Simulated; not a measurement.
# Where O_Br puts its levels in the gap of Na3BrO (Pm-3m)

Aim: at which Fermi levels does O_Br in Na3BrO (Pm-3m) change its charge? The model is a cell of 60 host atoms with 1 Br taken out and 1 O put in.

Main program and level: unnamed code; place-levels on PBEsol runs: charge-transition levels and formation energies with image-charge correction and potential alignment at the atomic sites.

## Step 1: Starting point

The cell holds 60 atoms: 36 Na, 11 Br and 13 O. Its edges and angles: a = 10.156 Å, b = 12.847 Å, c = 9.084 Å, α = 90.0°, β = 90.0°, γ = 108.4°. It derives from Na3BrO (space group Pm-3m). Nearest the centre at fractional (0.667, 0.667, 0.500): O57 at 0.00 Å, Na36 at 3.21 Å, Na51 at 3.21 Å, Na52 at 3.21 Å, Na32 at 3.21 Å, Na24 at 3.21 Å, Na33 at 3.21 Å, Na48 at 3.21 Å.

Screening for the image-charge correction: ε∞ = 3.26, ε0 = 9.40, from a response run on this crystal (DFPT, PBEsol) at that run's own cell.

The cell's shortest repeat is 9.1 Å.

## Step 2: Charge states

A transition level is the Fermi level at which two charge states cost the same, so each charge needs its own total energy, at its own relaxed structure.

Each atom starts 0.05 Å or so off its site in a random direction: a symmetric start keeps its symmetry, and would miss off-centre moves and Jahn–Teller distortions. Forces are taken at one point at (¼, ¼, ¼). The cell holds 1 electron more than the neutral one, with a uniform background that keeps it neutral on the whole.

The sampling was tested on the host first: at the k-points planned (1x1x1 shifted 0.25 0.25 0.25) its energy lies 0.000 eV an atom from the dense-mesh value, under the bound of 0.02 eV set for this test; that bounds the host's error, not the defect's.

One state's input; the others differ in charge, spin, start and seed, and in occupations where the table says so.

Contents of qm1.relax/input.yaml:

```yaml
crystal:
  lattice:
    - [9.08406599, 4.54203299, 0.0]
    - [-9.08406599, 9.08406599, 0.0]
    - [0.0, 0.0, 9.08406599]
  atoms:
    - { symbol: Na, position: [0.16666667, 0.16666667, 0.25] }
    - { symbol: Na, position: [0.5, 0.0, 0.25] }
[... 12 atom lines left out ...]
    - { symbol: O, position: [0.66666667, 0.41666667, 0.25] }
[... 8 atom lines left out ...]
    - { symbol: Na, position: [0.66666667, 0.41666667, 0.5] }
[... 5 atom lines left out ...]
    - { symbol: O, position: [0.66666667, 0.41666667, 0.75] }
[... 1 atom line left out ...]
    - { symbol: Na, position: [0.5, 0.5, 0.25] }
    - { symbol: Na, position: [0.83333333, 0.83333333, 0.25] }
[... 1 atom line left out ...]
    - { symbol: Na, position: [0.5, 0.75, 0.25] }
    - { symbol: Na, position: [0.83333333, 0.58333333, 0.25] }
[... 6 atom lines left out ...]
    - { symbol: O, position: [0.0, 0.75, 0.25] }
    - { symbol: O, position: [0.33333333, 0.58333333, 0.25] }
    - { symbol: O, position: [0.66666667, 0.91666667, 0.25] }
[... 1 atom line left out ...]
    - { symbol: Na, position: [0.5, 0.5, 0.75] }
    - { symbol: Na, position: [0.83333333, 0.83333333, 0.75] }
[... 1 atom line left out ...]
    - { symbol: Na, position: [0.5, 0.75, 0.75] }
    - { symbol: Na, position: [0.83333333, 0.58333333, 0.75] }
    - { symbol: Na, position: [0.0, 0.75, 0.5] }
    - { symbol: Na, position: [0.33333333, 0.58333333, 0.5] }
    - { symbol: Na, position: [0.66666667, 0.91666667, 0.5] }
[... 2 atom lines left out ...]
    - { symbol: O, position: [0.66666667, 0.66666667, 0.5] }
    - { symbol: O, position: [0.0, 0.75, 0.75] }
[... 1 atom line left out ...]
    - { symbol: O, position: [0.66666667, 0.91666667, 0.75] }
  host:
    repeats: [1, 2, 2]
    atoms:
      - { symbol: Na, position: [0.16666667, 0.33333333, 0.5] }
      - { symbol: Na, position: [0.5, 0.0, 0.5] }
      # ... 13 more atoms of the perfect host
total_charge: -1
basis:
  ecutwfc: 420
  xc_grid: 2
hamiltonian:
  xc: pbesol
kpoints:
  mp_grid: { grid: [1, 1, 1], shift: [0.25, 0.25, 0.25] }
scf:
  occupations: { method: fixed }
  max_iter: 60
output:
  forces: true
  charged_corrections:
    epsilon: 3.26
    static_epsilon: 9.4
    defect_position: [0.666667, 0.666667, 0.5]
relax:
  f_tol: 0.02
  max_steps: 80
  random_displacement: { amplitude: 0.05, seed: 6366 }
checkpoint:
  write: "../qm1.relax.run"
  compress: false
  write_wavefunctions: true
  write_every: 100000
```

Started as:

```console
$ dft run input.yaml --threads 4 --pin off --max-ram 7536MiB --backend cpu --events-out ev --progress --plain --runs-dir out
```

The relaxed structure is kept and the sampling changed to a 2×2×2 shifted mesh.

The run of this state that the levels use, under PBEsol:

Contents of qm1.point/input.yaml:

```yaml
crystal:
  checkpoint: "../qm1.relax.run"
  host: checkpoint
total_charge: -1
basis:
  ecutwfc: 420
  xc_grid: 2
hamiltonian:
  xc: pbesol
kpoints:
  mp_grid: { grid: [2, 2, 2], shift: [0.5, 0.5, 0.5] }
scf:
  occupations: { method: fermi_dirac, width: 0.01 }
  max_iter: 60
output:
  forces: true
  eigenvalues: true
  charged_corrections:
    epsilon: 3.26
    static_epsilon: 9.4
    defect_position: [0.666667, 0.666667, 0.5]
  eigenstates: { localisation: true }
  populations: true
  band_densities: [{ bands: [v1, v1] }, { bands: [c1, c1] }]
  write_density: true
  write_potential: true
  volumetric_format: npy
checkpoint:
  read: "../qm1.relax.run"
  write: "../qm1.point.run"
  compress: false
  write_wavefunctions: false
  write_every: 100000
```

Relaxations under PBEsol at one point at (¼, ¼, ¼); times on 4 threads of Arm Neoverse V2, shared host:

```
charge  moment (μB)  occupations    outcome  steps  largest displacement against the far atoms (Å)     time
    −1            0        fixed  converged     10                                            0.73  1.9 min
     0            1        fixed  converged     14                                            0.90   10 min
```

Single points under PBEsol at a 2×2×2 shifted mesh; times on 4 threads of Arm Neoverse V2, shared host:

```
charge  moment (μB)  occupations    outcome     time
    −1            0  fermi-dirac  converged     85 s
     0            1  fermi-dirac  converged  4.5 min
```

Distances (Å) from O57 to the nearest atoms after relaxation with PBEsol:

```
charge  moment (μB)       1.       2.       3.       4.       5.       6.
    −1            0  Na 2.43  Na 2.46  Na 2.46  Na 2.50  Na 2.51  Na 2.52
     0            1  Na 2.39  Na 2.45  Na 2.46  Na 2.46  Na 2.47   O 3.26
```

## Step 3: place-levels, PBEsol

A charged cell interacts with its images and the background, and its potential has another zero than the host's. place-levels removes the first by a point-charge model, screened by the static dielectric constant since the ions have relaxed around the charge, and the second by comparing potentials at atoms far from the defect.

The host is a run of the defect-free crystal in the same cutoffs, grids and k-points, so that basis and sampling errors cancel in part in the differences. Its band edges come from a run of the primitive cell that searches the zone for them. The host is run in a cell of 15 atoms on a matching mesh. Chemical potentials are energies per atom of Br (solid Br2 (Cmce)) and O (O2 molecule), run with the same functional and cutoff.

Contents of levels.point.yaml:

```yaml
host:
  run: host.point.run
  levels_from: { run: edges.point.run }
states: [qm1.point.run, q0_M1.point.run]
geometry_from:
  qm1.point.run: qm1.relax.run
  q0_M1.point.run: q0_M1.relax.run
chemical_potentials:
  Br:
    energy: -2736.47272
    dataset: "<sha256 of the dataset>"
  O:
    energy: -558.282649
    dataset: "<sha256 of the dataset>"
epsilon: 3.26
static_epsilon: 9.4
vertical:
  - { from: qm1.point.run, to: qm1.point_neutral.run }
```

Started as:

```console
$ dft place-levels levels.point.yaml -- --threads 4 --pin off --max-ram 7536MiB
```

Numbers of over 12 decimals in the logs are rounded to 6 here.

Log:

```text
[... repeated set-up lines and file paths are left out, and long positions are rounded to six places ...]
(0/-1) 0.468 eV above the valence edge, 1.470 eV under the conduction edge
formation energy of charge 0: +2.488 eV with the Fermi level at the valence edge
formation energy of charge -1: +2.956 eV with the Fermi level at the valence edge
vertical -1 to 0: no energy, since no alignment is typed
  the change from vertical[0].from (qm1.point.run) to vertical[0].to (qm1.point_neutral.run): by its potential at epsilon 3.26 it stands at 0.804 0.671 0.502, with an rms radius of about 4.2 Å (2.3 2.6 2.3 Å across the planes of the cell's vectors); [...]
  edges by pbesol of host.levels_from (edges.point.run), its mesh sampled to repeats of 27.25 Å (the valence edge +0.043 eV and the conduction edge -0.624 eV from those of the host's own run), gap 1.938 eV; the host is sampled to repeats of 27.25 Å
  the defect's cells are sampled to repeats of 27.25 Å, like sampling
  charge 0: +0.000 eV for its dipole among its images, +0.001 omitted
  charge -1: -90566.9119 eV with its correction of +0.384 eV, at epsilon 9.4, aligned at sites: -0.1792 eV, mean over 39 atomic sites at or beyond 4.54 Å from the defect at [0.6667, 0.6667, 0.5000], with -0.000000 for the charge's moments and without [...]
  of states[0] (qm1.point.run): it parts from the run at its places by a charge that spreads by about 2.3 Å along one vector (1.6 Å or more is wide), by its potential at epsilon 3.26, taken for that of held ions (one typed too small widens it), where the cell [...]
  of vertical[0].from (qm1.point.run): its displacements don't fall off away from the defect: farther atoms stand 0.051 Å off the host's places. [...]
  vertical[0].to (qm1.point_neutral.run): levels filled in part (TS 0.011 eV): its energy is of no whole electron's
  of vertical[0].to (qm1.point_neutral.run): its displacements don't fall off away from the defect: farther atoms stand 0.051 Å off the host's places. [...]
```

Run time: 0.18 s. Hardware: 4 threads of Arm Neoverse V2, shared host.

Under PBEsol the gap is 1.94 eV, (0/−1) 0.47 eV.

Levels between the charges placed, in eV above the valence top:

```
        gap (eV)  (0/−1)
PBEsol      1.94    0.47
```

Corrections by state:

```
charge  moment (μB)  image terms and alignment (eV)  band filling (eV)  ε used  over the lowest of its charge, as the program ranks them, band filling apart (eV)
     0          1.0                           0.000                  -       -                                                                              0.000
    −1          0.0                           0.384                  -    9.40                                                                              0.000
```

The charged structures listed were also run neutral, and place-levels reads from each pair, by the potential or the spins, how wide the charge is by which they differ; that can be the carrier of either run.

```
charge  rms radius (Å)  spread where it is widest against the cell (Å)  wide from (Å)  reading
    −1             4.2                                            2.29           1.57     wide
```

The neutral runs of these pairs need not share the spin of the lowest neutral state, and very wide values only mean spread over the cell.

From the program's caveats on the states, each cut to its opening words:

- charge −1: it parts from the run at its places by a charge that spreads by about 2.3 Å along one vector (1.6 Å or more is wide), by its potential at epsilon 3.26, taken [...]
- charge −1: its displacements don't fall off away from the defect: farther atoms stand 0.051 Å off the host's places

Chemical potentials of the elements' reference phases, run alike. Formation energies (elemental references), with the Fermi level at the valence top and at the conduction bottom (gap 1.94 eV):

```
charge  at valence top (eV)  at conduction bottom (eV)  correction included (eV)
     0                 2.49                       2.49                      0.00
    −1                 2.96                       1.02                      0.38
```

```json
{"Fermi level (eV)": "0.00", "lowest formation energy (eV)": "2.49"}
{"Fermi level (eV)": "0.18", "lowest formation energy (eV)": "2.49"}
{"Fermi level (eV)": "0.35", "lowest formation energy (eV)": "2.49"}
{"Fermi level (eV)": "0.53", "lowest formation energy (eV)": "2.43"}
{"Fermi level (eV)": "0.70", "lowest formation energy (eV)": "2.25"}
{"Fermi level (eV)": "0.88", "lowest formation energy (eV)": "2.08"}
{"Fermi level (eV)": "1.06", "lowest formation energy (eV)": "1.90"}
{"Fermi level (eV)": "1.23", "lowest formation energy (eV)": "1.72"}
{"Fermi level (eV)": "1.41", "lowest formation energy (eV)": "1.55"}
{"Fermi level (eV)": "1.59", "lowest formation energy (eV)": "1.37"}
{"Fermi level (eV)": "1.76", "lowest formation energy (eV)": "1.19"}
{"Fermi level (eV)": "1.94", "lowest formation energy (eV)": "1.02"}
```

## Step 4: Effect of the sampling

The relaxations' own energies give the levels at their sampling, for comparison.

Contents of levels.relax_mesh.yaml:

```yaml
host:
  run: host.relax.run
  levels_from: { run: edges.relax.run }
states: [qm1.relax.run, q0_M1.relax.run]
chemical_potentials:
  Br:
    energy: -2736.47272
    dataset: "<sha256 of the dataset>"
  O:
    energy: -558.282649
    dataset: "<sha256 of the dataset>"
```

Started as:

```console
$ dft place-levels levels.relax_mesh.yaml -- --threads 4 --pin off --max-ram 7536MiB
```

Log:

```text
(0/-1) 0.459 eV above the valence edge, 1.478 eV under the conduction edge
formation energy of charge 0: +2.496 eV with the Fermi level at the valence edge
formation energy of charge -1: +2.956 eV with the Fermi level at the valence edge
  edges by pbesol of host.levels_from (edges.relax.run), its mesh sampled to repeats of 27.25 Å (the valence edge +0.060 eV and the conduction edge -0.841 eV from those of the host's own run), gap 1.938 eV; the host is sampled to repeats of 13.63 Å
[... the lines on each state left out ...]
```

The job ended after 0.08 s (4 threads).

Levels between neighbouring charges, in eV above the valence top:

```
                        gap (eV)  (0/−1)
one point at (¼, ¼, ¼)      1.94    0.46
  a 2×2×2 shifted mesh      1.94    0.47
```

Going from one point at (¼, ¼, ¼) to a 2×2×2 shifted mesh moves the levels that carry no band-filling term by up to 0.01 eV and formation energies against the elements by up to 0.01 eV.

## Step 5: place-levels, r2SCAN

r2SCAN on the same structure is run to see how far the result rests on the functional, though not on the errors that semilocal functionals share; the sampling changes too, to one point at (¼, ¼, ¼), so differences hold both changes.

qm1.r2scan/input.yaml, as its differences from qm1.point/input.yaml of step 2:

```diff
@@ -5,8 +5,8 @@
 basis:
-  ecutwfc: 420
+  ecutwfc: 500
   xc_grid: 2
 hamiltonian:
-  xc: pbesol
+  xc: r2scan
 kpoints:
-  mp_grid: { grid: [2, 2, 2], shift: [0.5, 0.5, 0.5] }
+  mp_grid: { grid: [1, 1, 1], shift: [0.25, 0.25, 0.25] }
 scf:
@@ -28,4 +28,3 @@
 checkpoint:
-  read: "../qm1.relax.run"
-  write: "../qm1.point.run"
+  write: "../qm1.r2scan.run"
   compress: false
```

The job ended after 38 s (4 threads; peak memory 2.6 GiB).

Contents of levels.r2scan.yaml:

```yaml
host:
  run: host.r2scan.run
  levels_from: { run: edges.r2scan.run }
states: [qm1.r2scan.run, q0_M1.r2scan.run]
geometry_from:
  qm1.r2scan.run: qm1.relax.run
  q0_M1.r2scan.run: q0_M1.relax.run
chemical_potentials:
  Br:
    energy: -2792.85859
    dataset: "<sha256 of the dataset>"
  O:
    energy: -565.983079
    dataset: "<sha256 of the dataset>"
```

Started as:

```console
$ dft place-levels levels.r2scan.yaml -- --threads 4 --pin off --max-ram 7536MiB
```

Log:

```text
(0/-1) 0.650 eV above the valence edge, 1.949 eV under the conduction edge
formation energy of charge 0: +2.679 eV with the Fermi level at the valence edge
formation energy of charge -1: +3.329 eV with the Fermi level at the valence edge
  edges by r2scan of host.levels_from (edges.r2scan.run), its mesh sampled to repeats of 27.25 Å (the valence edge +0.056 eV and the conduction edge -0.802 eV from those of the host's own run), gap 2.599 eV; the host is sampled to repeats of 13.63 Å
[... the lines on each state left out ...]
```

The job ended after 0.14 s (4 threads).

Under r2SCAN the gap is 2.60 eV, (0/−1) 0.65 eV.

## Step 6: A changed set-up

In this try the input is made faulty on purpose, to show what that does.

A choice is tested by changing it alone.

levels.try0.yaml is levels.point.yaml with these lines changed:

```diff
-epsilon: 3.26
-static_epsilon: 9.4
+epsilon: 1.0001
+static_epsilon: 1.0001
```

Started as:

```console
$ dft place-levels levels.try0.yaml -- --threads 4 --pin off --max-ram 7536MiB
```

Log:

```text
(0/-1) 1.604 eV above the valence edge, 0.334 eV under the conduction edge
formation energy of charge 0: +2.488 eV with the Fermi level at the valence edge
formation energy of charge -1: +4.092 eV with the Fermi level at the valence edge
vertical -1 to 0: no energy, since no alignment is typed
[...]
[... the lines on each state left out ...]
```

Wall time 0.2 s (4 threads of Arm Neoverse V2, shared host).

The change: no screening of the image charge.

Levels in eV above the valence top; the changed ones are not the defect's:

```
           gap (eV)  (0/−1)
  changed      1.94    1.60
as set up      1.94    0.47
```

The largest shift is 1.14 eV.

## Step 7: A changed set-up

In this try the input is made faulty on purpose, to show what that does.

Another version of the file is tried.

levels.try1.yaml is levels.point.yaml with these lines changed:

```diff
-  Br:
-    energy: -2736.47272
-    dataset: "<sha256 of the dataset>"
-  O:
-    energy: -558.282649
-    dataset: "<sha256 of the dataset>"
+  Br: -2736.47272
+  O: -558.282649
```

Started as:

```console
$ dft place-levels levels.try1.yaml -- --threads 4 --pin off --max-ram 7536MiB
```

Log:

```text
Error: YAML parse error: error: line 9 column 3: chemical_potentials.O: expected a mapping of `energy` and `dataset` (the content sha256 that the runs behind the energy print of the element's pseudopotential file), got a number
  --> <input>:9:3
   |
 7 |   q0_M1.point.run: q0_M1.relax.run
 8 | chemical_potentials:
 9 |   Br: -2736.47272
   |   ^ chemical_potentials.O: expected a mapping of `energy` and `dataset` (the content sha256 that the runs behind the energy print of the element's pseudopotential file), got a number
10 |   O: -558.282649
11 | epsilon: 3.26
   |
```

Wall time 0.01 s (4 threads of Arm Neoverse V2, shared host).

The change: chemical potentials as bare numbers.

The command refused this file.

## Step 8: Side by side

Levels between neighbouring charges, in eV above each run's own valence top:

```
                                        gap (eV)  (0/−1)  CPU time a state at this stage (restarts are quicker than cold starts)
            PBEsol, 2×2×2 shifted mesh      1.94    0.47                                                                  11 min
r2SCAN on PBEsol structures, (¼, ¼, ¼)      2.60    0.65                                                                 5.6 min
```

## Step 9: Summary of results

```json
{
 "gap of the host": "1.94 eV (PBEsol)",
 "level (0/minus 1)": "0.47 eV above the valence top",
 "lowest of the charges placed, just above the valence top (0.02 eV)": "0",
 "lowest of the charges placed, just below the conduction bottom (0.02 eV)": "−1",
 "lowest formation energy at mid-gap of the charges run, elemental references": "1.99 eV"
}
```

**Reading.** Of the charges placed (−1 and 0), the lowest changes at 0.47 eV (0/−1) above the valence top, in a gap of 1.94 eV. Charges above 0 and below −1 were not placed, so these runs say nothing of levels that involve them. States placed: 0 at 1 μB; −1 at 0 μB. Other spin states or structures, where not listed, weren't placed. At charge 0 the atom put in ends up to 0.9 Å from its starting place, so the name tells the start alone and the levels can join different sites. Going from one point at (¼, ¼, ¼) to a 2×2×2 shifted mesh moves the levels that carry no band-filling term by up to 0.01 eV and formation energies against the elements by up to 0.01 eV. Limits: PBEsol makes the gap too small and tends to spread out bound carriers; where a gas molecule sets a chemical potential or the host's formation energy, its binding is uncorrected.

[Logs are printed without paths, hosts, clocks, repeated set-up lines and the standing remarks that a program may print on its own settings, such as how far it seeks lower states.]

[Hosts, paths, dates, database ids (printed as entryN), source tags and the programs' standing remarks are cut or masked in the printed files.]

[Where a table of states has a column of steps, it counts the stored structures, which are thinned; the runs took as many ionic steps or more.]

[A defect's name tells the site on which it was built; relaxed atoms can leave that site.]

[For some hosts the program warned that the k-mesh of the response run may be too coarse for force constants and the static dielectric constant; such warnings are not shown here.]
